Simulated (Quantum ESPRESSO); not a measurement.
**InP (F-43m): modes at Γ and the response to a field**

Aim: the zone-centre modes of InP (F-43m).

Method: DFT LDA, scalar-relativistic, plane waves, PseudoDojo norm-conserving pseudopotentials, in Quantum ESPRESSO 7.5.

Experimental background.

“Universal growth of ultra-thin III–V semiconductor single crystals” (2020, pmc:7414113) reports for InP, zinc blende, by Raman, 532 nm excitation (bulk InP reference crystal): Raman mode (TO, bulk) 306 cm⁻¹ [bulk reference spectrum shown in the supplement; assignment to TO implied by order].

The database entry behind the starting cell differs from later determinations by our own check (0.1 to 0.3 % short, probably kX units), so it need not match the best structure at ambient conditions.

**1. Set-up**

The structure is cubic, space group F-43m (No. 216). The conventional cell has a = 5.861 Å, b = 5.861 Å, c = 5.861 Å, α = 90.00°, β = 90.00°, γ = 90.00°. Nearest to In lie 4 P at 2.54 Å. Nearest to P lie 4 In at 2.54 Å. Farther neighbours are not listed.

Structure file:

```cif
data_structure
_symmetry_space_group_name_H-M 'F-43m'
_symmetry_Int_Tables_number 216
_cell_length_a 5.8610
_cell_length_b 5.8610
_cell_length_c 5.8610
_cell_angle_alpha 90.000
_cell_angle_beta 90.000
_cell_angle_gamma 90.000
_cell_volume 201.33
loop_
_atom_site_label
_atom_site_type_symbol
_atom_site_symmetry_multiplicity
_atom_site_Wyckoff_symbol
_atom_site_fract_x
_atom_site_fract_y
_atom_site_fract_z
_atom_site_occupancy
In1 In 4 a 0.00000 0.00000 0.00000 1
P1 P 4 d 0.25000 0.25000 0.75000 1
```

**2. A probe with smearing**

Before anything dear is run, a loose run with smearing shows whether this is a metal and how far the cell is from rest.

probe.in

```
&control
   calculation = 'scf'
   prefix = 'x'
   outdir = './tmp'
   pseudo_dir = './pseudo'
   tprnfor = .true.
   tstress = .true.
   verbosity = 'high'
/
&system
   ibrav = 0
   nat = 2
   ntyp = 2
   ecutwfc = 77.0
   occupations = 'smearing'
   smearing = 'gaussian'
   degauss = 0.01
/
&electrons
   conv_thr = 1.0d-07
   mixing_beta = 0.7
   electron_maxstep = 100
/
ATOMIC_SPECIES
 In    114.8180  In.upf
 P      30.9738  P.upf
CELL_PARAMETERS angstrom
    -2.930500000    0.000000000    2.930500000
     0.000000000    2.930500000    2.930500000
    -2.930500000    2.930500000    0.000000000
ATOMIC_POSITIONS crystal
 In     0.000000000   0.000000000   0.000000000
 P      0.250000000   0.250000000   0.250000000
K_POINTS automatic
 6 6 6 1 1 1
```

On the command line:

```
$ OMP_NUM_THREADS=1 mpirun -n 4 pw.x -nk 4 -in probe.in > probe.out
```

The log of the run:

```text
[banners, grids, parts of the stress and lines that vanish by symmetry left out]
Program PWSCF v.7.5
     Message from routine setup:
     using ibrav=0 with symmetry is DISCOURAGED, use correct ibrav instead
[...]
kinetic-energy cutoff     =      77.0000  Ry
     charge density cutoff     =     308.0000  Ry
     scf convergence threshold =      1.0E-07
[...]
Exchange-correlation= SLA  PW   NOGX NOGC
                           (   1   4   0   0   0   0   0)
[...]
24 Sym. Ops. (no inversion) found
[...]
(     0          1          0      )
                  (     0          0          1      )
[...]
(  0.0000000  1.0000000  0.0000000 )
                  ( -0.0000000 -0.0000000  1.0000000 )
[...]
(     1          0         -1      )
                  (     0          0         -1      )
[...]
(  0.0000000  1.0000000  0.0000000 )
[...]
(    -1          0          1      )
                  (    -1          0          0      )
[...]
( -0.0000000 -0.0000000  1.0000000 )
                  (  0.0000000 -1.0000000 -0.0000000 )
[...]
number of k points=    28  Gaussian smearing, width (Ry)=  0.0100
[...]
End of self-consistent calculation
[...]
the Fermi energy is     7.5206 ev
!    total energy              =    -146.43857096 Ry
[...]
convergence has been achieved in   6 iterations
[...]
atom    1 type  1   force =     0.00000000   -0.00000000   -0.00000000
     atom    2 type  2   force =     0.00000000   -0.00000000    0.00000000
[...]
Total force =     0.000000     Total SCF correction =     0.000000
[...]
total   stress  (Ry/bohr**3)                   (kbar)     P=      -13.73
[...]
XML data file, charge density, pseudopotentials, collected wavefunctions

   JOB DONE.
```

Elapsed: 4.8 s, on 4 MPI ranks of Arm Neoverse V2, shared host.

This step gave:

```yaml
volume_per_atom: 25.17 Å³
pressure: -1.373 GPa
gap_on_the_k_mesh: 1.298 eV
```

A gap of 1.3 eV opens on this mesh, so the crystal is taken as an insulator; the start stands at -1.4 GPa.

**3. Relaxation**

The relaxation runs at a cutoff a fifth above that of the response, since stress converges more slowly with the basis than frequencies do. Forces and stress are brought to rest with tight thresholds.

relax.in

```
&control
   calculation = 'vc-relax'
   prefix = 'x'
   outdir = './tmp'
   pseudo_dir = './pseudo'
   tprnfor = .true.
   tstress = .true.
   forc_conv_thr = 2.0d-05
   etot_conv_thr = 1.0d-07
   nstep = 40
/
&system
   ibrav = 0
   nat = 2
   ntyp = 2
   ecutwfc = 92
   occupations = 'fixed'
   nbnd = 11
/
&electrons
   conv_thr = 1.0d-11
   mixing_beta = 0.7
   electron_maxstep = 100
/
&ions
/
&cell
   press_conv_thr = 0.2
/
ATOMIC_SPECIES
 In    114.8180  In.upf
 P      30.9738  P.upf
CELL_PARAMETERS angstrom
    -2.930500000    0.000000000    2.930500000
     0.000000000    2.930500000    2.930500000
    -2.930500000    2.930500000    0.000000000
ATOMIC_POSITIONS crystal
 In     0.000000000   0.000000000   0.000000000
 P      0.250000000   0.250000000   0.250000000
K_POINTS automatic
 8 8 8 1 1 1
```

On the command line:

```
$ OMP_NUM_THREADS=1 mpirun -n 4 pw.x -nk 4 -in relax.in > relax.out
```

The log of the run:

```text
[banners, grids, parts of the stress and lines that vanish by symmetry left out]
[banner, memory and clock lines left out]
Program PWSCF v.7.5

[...]
kinetic-energy cutoff     =      92.0000  Ry
     charge density cutoff     =     368.0000  Ry
     scf convergence threshold =      1.0E-11
[...]
energy convergence thresh.=      1.0E-07
     force convergence thresh. =      2.0E-05
     press convergence thresh. =      2.0E-01
     Exchange-correlation= SLA  PW   NOGX NOGC
                           (   1   4   0   0   0   0   0)
[...]
24 Sym. Ops. (no inversion) found
[...]
number of k points=    60
[...]
End of self-consistent calculation
[...]
highest occupied, lowest unoccupied level (ev):     6.8285    7.9002
!    total energy              =    -146.43860102 Ry
[...]
convergence has been achieved in  11 iterations
[...]
atom    1 type  1   force =    -0.00000000   -0.00000000    0.00000000
     atom    2 type  2   force =     0.00000000    0.00000000    0.00000000
     Total force =     0.000000     Total SCF correction =     0.000000
[...]
total   stress  (Ry/bohr**3)                   (kbar)     P=      -13.32
[...]
number of bfgs steps    =   0
[...]
CELL_PARAMETERS (angstrom)
[...]
ATOMIC_POSITIONS (crystal)
In               0.0000000000       -0.0000000000       -0.0000000000
P                0.2500000000        0.2500000000        0.2500000000
[...]
New effective cutoffs (rho, wfc):  368.55   92.41
[...]
End of self-consistent calculation
[...]
highest occupied, lowest unoccupied level (ev):     6.9156    8.0161
!    total energy              =    -146.43877469 Ry
[...]
convergence has been achieved in   5 iterations
[...]
atom    1 type  1   force =    -0.00000000    0.00000000    0.00000000
     atom    2 type  2   force =     0.00000000   -0.00000000   -0.00000000
     Total force =     0.000000     Total SCF correction =     0.000000
[...]
total   stress  (Ry/bohr**3)                   (kbar)     P=       -8.84
[...]
number of bfgs steps    =   1
[...]
CELL_PARAMETERS (angstrom)
[...]
ATOMIC_POSITIONS (crystal)
In               0.0000000000        0.0000000000       -0.0000000000
P                0.2500000000        0.2500000000        0.2500000000
[...]
New effective cutoffs (rho, wfc):  371.07   93.05
[...]
End of self-consistent calculation
[...]
highest occupied, lowest unoccupied level (ev):     7.0478    8.1923
!    total energy              =    -146.43889989 Ry
[...]
convergence has been achieved in   8 iterations
[...]
atom    1 type  1   force =    -0.00000000    0.00000000   -0.00000000
     atom    2 type  2   force =     0.00000000    0.00000000    0.00000000
     Total force =     0.000000     Total SCF correction =     0.000000
[...]
total   stress  (Ry/bohr**3)                   (kbar)     P=       -1.82
[...]
number of bfgs steps    =   2
[...]
CELL_PARAMETERS (angstrom)
[...]
ATOMIC_POSITIONS (crystal)
[...]
New effective cutoffs (rho, wfc):  371.72   93.21
[...]
End of self-consistent calculation
[...]
highest occupied, lowest unoccupied level (ev):     7.0821    8.2380
!    total energy              =    -146.43890520 Ry
[...]
convergence has been achieved in   7 iterations
[...]
atom    1 type  1   force =     0.00000000    0.00000000   -0.00000000
     atom    2 type  2   force =    -0.00000000   -0.00000000    0.00000000
     Total force =     0.000000     Total SCF correction =     0.000000
[...]
total   stress  (Ry/bohr**3)                   (kbar)     P=        0.04
[...]
number of bfgs steps    =   3
[...]
small trust_radius: resetting bfgs history
[...]
CELL_PARAMETERS (angstrom)
[...]
ATOMIC_POSITIONS (crystal)
[...]
New effective cutoffs (rho, wfc):  371.72   93.21
[...]
End of self-consistent calculation
[...]
highest occupied, lowest unoccupied level (ev):     7.0818    8.2376
!    total energy              =    -146.43890520 Ry
[...]
convergence has been achieved in   3 iterations
[...]
atom    1 type  1   force =     0.00000000    0.00000000    0.00000000
     atom    2 type  2   force =     0.00000000    0.00000000   -0.00000000
     Total force =     0.000000     Total SCF correction =     0.000000
[...]
total   stress  (Ry/bohr**3)                   (kbar)     P=        0.03
[...]
bfgs converged in   5 scf cycles and   4 bfgs steps
[...]
End of BFGS Geometry Optimization
     Final enthalpy           =    -146.4389051998 Ry
     File ./tmp/x.bfgs deleted, as requested
[...]
CELL_PARAMETERS (angstrom)
[...]
ATOMIC_POSITIONS (crystal)
In               0.0000000000       -0.0000000000        0.0000000000
P                0.2500000000        0.2500000000        0.2500000000
[...]
Final scf calculation at the relaxed structure.
[...]
kinetic-energy cutoff     =      92.0000  Ry
     charge density cutoff     =     368.0000  Ry
     scf convergence threshold =      1.0E-13
[...]
press convergence thresh. =      2.0E-01
     Exchange-correlation= SLA  PW   NOGX NOGC
                           (   1   4   0   0   0   0   0)
[...]
24 Sym. Ops. (no inversion) found
[...]
number of k points=    60
[...]
c_bands:  1 eigenvalues not converged
     c_bands:  1 eigenvalues not converged
     c_bands:  1 eigenvalues not converged
     c_bands:  1 eigenvalues not converged
[...]
c_bands:  1 eigenvalues not converged
     c_bands:  1 eigenvalues not converged
[...]
End of self-consistent calculation
[...]
highest occupied, lowest unoccupied level (ev):     7.0818    8.2376
!    total energy              =    -146.43890365 Ry
[...]
convergence has been achieved in  13 iterations
[...]
atom    1 type  1   force =     0.00000000    0.00000000   -0.00000000
     atom    2 type  2   force =    -0.00000000    0.00000000   -0.00000000
     Total force =     0.000000     Total SCF correction =     0.000000
[...]
total   stress  (Ry/bohr**3)                   (kbar)     P=        0.03
[...]
XML data file, charge density, pseudopotentials, collected wavefunctions
```

Elapsed: 61 s, on 4 MPI ranks.

Relaxation path:

```csv
step,energy less that of the first step (eV),largest force (eV/Å),pressure (GPa),volume (Å³)
1,0.0000,0.0000,-1.33,50.33
2,-0.0024,0.0000,-0.88,49.99
3,-0.0041,0.0000,-0.18,49.48
4,-0.0041,0.0000,0.00,49.35
5,-0.0041,0.0000,0.00,49.35
6,-0.0041,0.0000,0.00,49.35
```

| conventional cell, symmetrised | before | after | change |
| --- | --- | --- | --- |
| a (Å) | 5.861 | 5.823 | -0.7 % |
| b (Å) | 5.861 | 5.823 | -0.7 % |
| c (Å) | 5.861 | 5.823 | -0.7 % |
| volume (Å³/atom) | 25.17 | 24.68 | -1.9 % |

The relaxed structure:

```cif
data_structure
_symmetry_space_group_name_H-M 'P 1'
_symmetry_Int_Tables_number 1
_cell_length_a 4.1173
_cell_length_b 4.1173
_cell_length_c 4.1173
_cell_angle_alpha 60.000
_cell_angle_beta 60.000
_cell_angle_gamma 60.000
_cell_volume 49.35
loop_
_atom_site_label
_atom_site_type_symbol
_atom_site_fract_x
_atom_site_fract_y
_atom_site_fract_z
_atom_site_occupancy
In1 In 0.00000 0.00000 0.00000 1
P2 P 0.25000 0.25000 0.25000 1
```

The last row of the table of steps is pw.x's closing run on a basis chosen anew for the final cell, so its energy can jump.

Read from the output:

- volume per atom: 24.68 Å³
- pressure: 0.003000 GPa
- gap on the k-mesh: 1.156 eV

The volume changes by -1.9 % from the cell with which this run began.

**4. Self-consistent run for the response**

The response is built on this ground state, so it is converged far tighter than an energy would need. With a gap, occupations are fixed, which also allows the response to an electric field.

scf.in

```
&control
   calculation = 'scf'
   prefix = 'x'
   outdir = './tmp'
   pseudo_dir = './pseudo'
   tprnfor = .true.
   tstress = .true.
/
&system
   ibrav = 0
   nat = 2
   ntyp = 2
   ecutwfc = 77.0
   occupations = 'fixed'
   nbnd = 11
/
&electrons
   conv_thr = 1.0d-12
   mixing_beta = 0.7
   electron_maxstep = 100
/
ATOMIC_SPECIES
 In    114.8180  In.upf
 P      30.9738  P.upf
CELL_PARAMETERS angstrom
    -2.911375987    0.000000000    2.911375987
     0.000000000    2.911375987    2.911375987
    -2.911375987    2.911375987    0.000000000
ATOMIC_POSITIONS crystal
 In     0.000000000   0.000000000   0.000000000
 P      0.250000000   0.250000000   0.250000000
K_POINTS automatic
 8 8 8 1 1 1
```

On the command line:

```
$ OMP_NUM_THREADS=1 mpirun -n 4 pw.x -nk 4 -in scf.in > scf.out
```

The log of the run:

```text
[banners, grids, parts of the stress and lines that vanish by symmetry left out]
[banner, memory and clock lines left out]
Program PWSCF v.7.5

[...]
kinetic-energy cutoff     =      77.0000  Ry
     charge density cutoff     =     308.0000  Ry
     scf convergence threshold =      1.0E-12
[...]
Exchange-correlation= SLA  PW   NOGX NOGC
                           (   1   4   0   0   0   0   0)
[...]
24 Sym. Ops. (no inversion) found
[...]
number of k points=    60
[...]
c_bands:  1 eigenvalues not converged
[...]
End of self-consistent calculation
[...]
highest occupied, lowest unoccupied level (ev):     7.0818    8.2376
!    total energy              =    -146.43887900 Ry
[...]
convergence has been achieved in  10 iterations
[...]
atom    1 type  1   force =    -0.00000000    0.00000000    0.00000000
     atom    2 type  2   force =     0.00000000    0.00000000   -0.00000000
     Total force =     0.000000     Total SCF correction =     0.000000
[...]
total   stress  (Ry/bohr**3)                   (kbar)     P=       -0.00
[...]
XML data file, charge density, pseudopotentials, collected wavefunctions
```

Wall time 13 s (4 MPI ranks); 50 s of CPU time.

Numbers from this step:

```
pressure : 0 GPa
```

The cell stands at 0 GPa, close enough for phonons.

(Part 1 of 2 ends here.)

[Host names and launcher messages were left out of these logs when they were recorded.]

[Logs are printed without paths, hosts, clocks, repeated set-up lines and the standing remarks that a program may print on its own settings, such as how far it seeks lower states.]

[Hosts, paths, dates, database ids (printed as entryN), source tags and the programs' standing remarks are cut or masked in the printed files.]
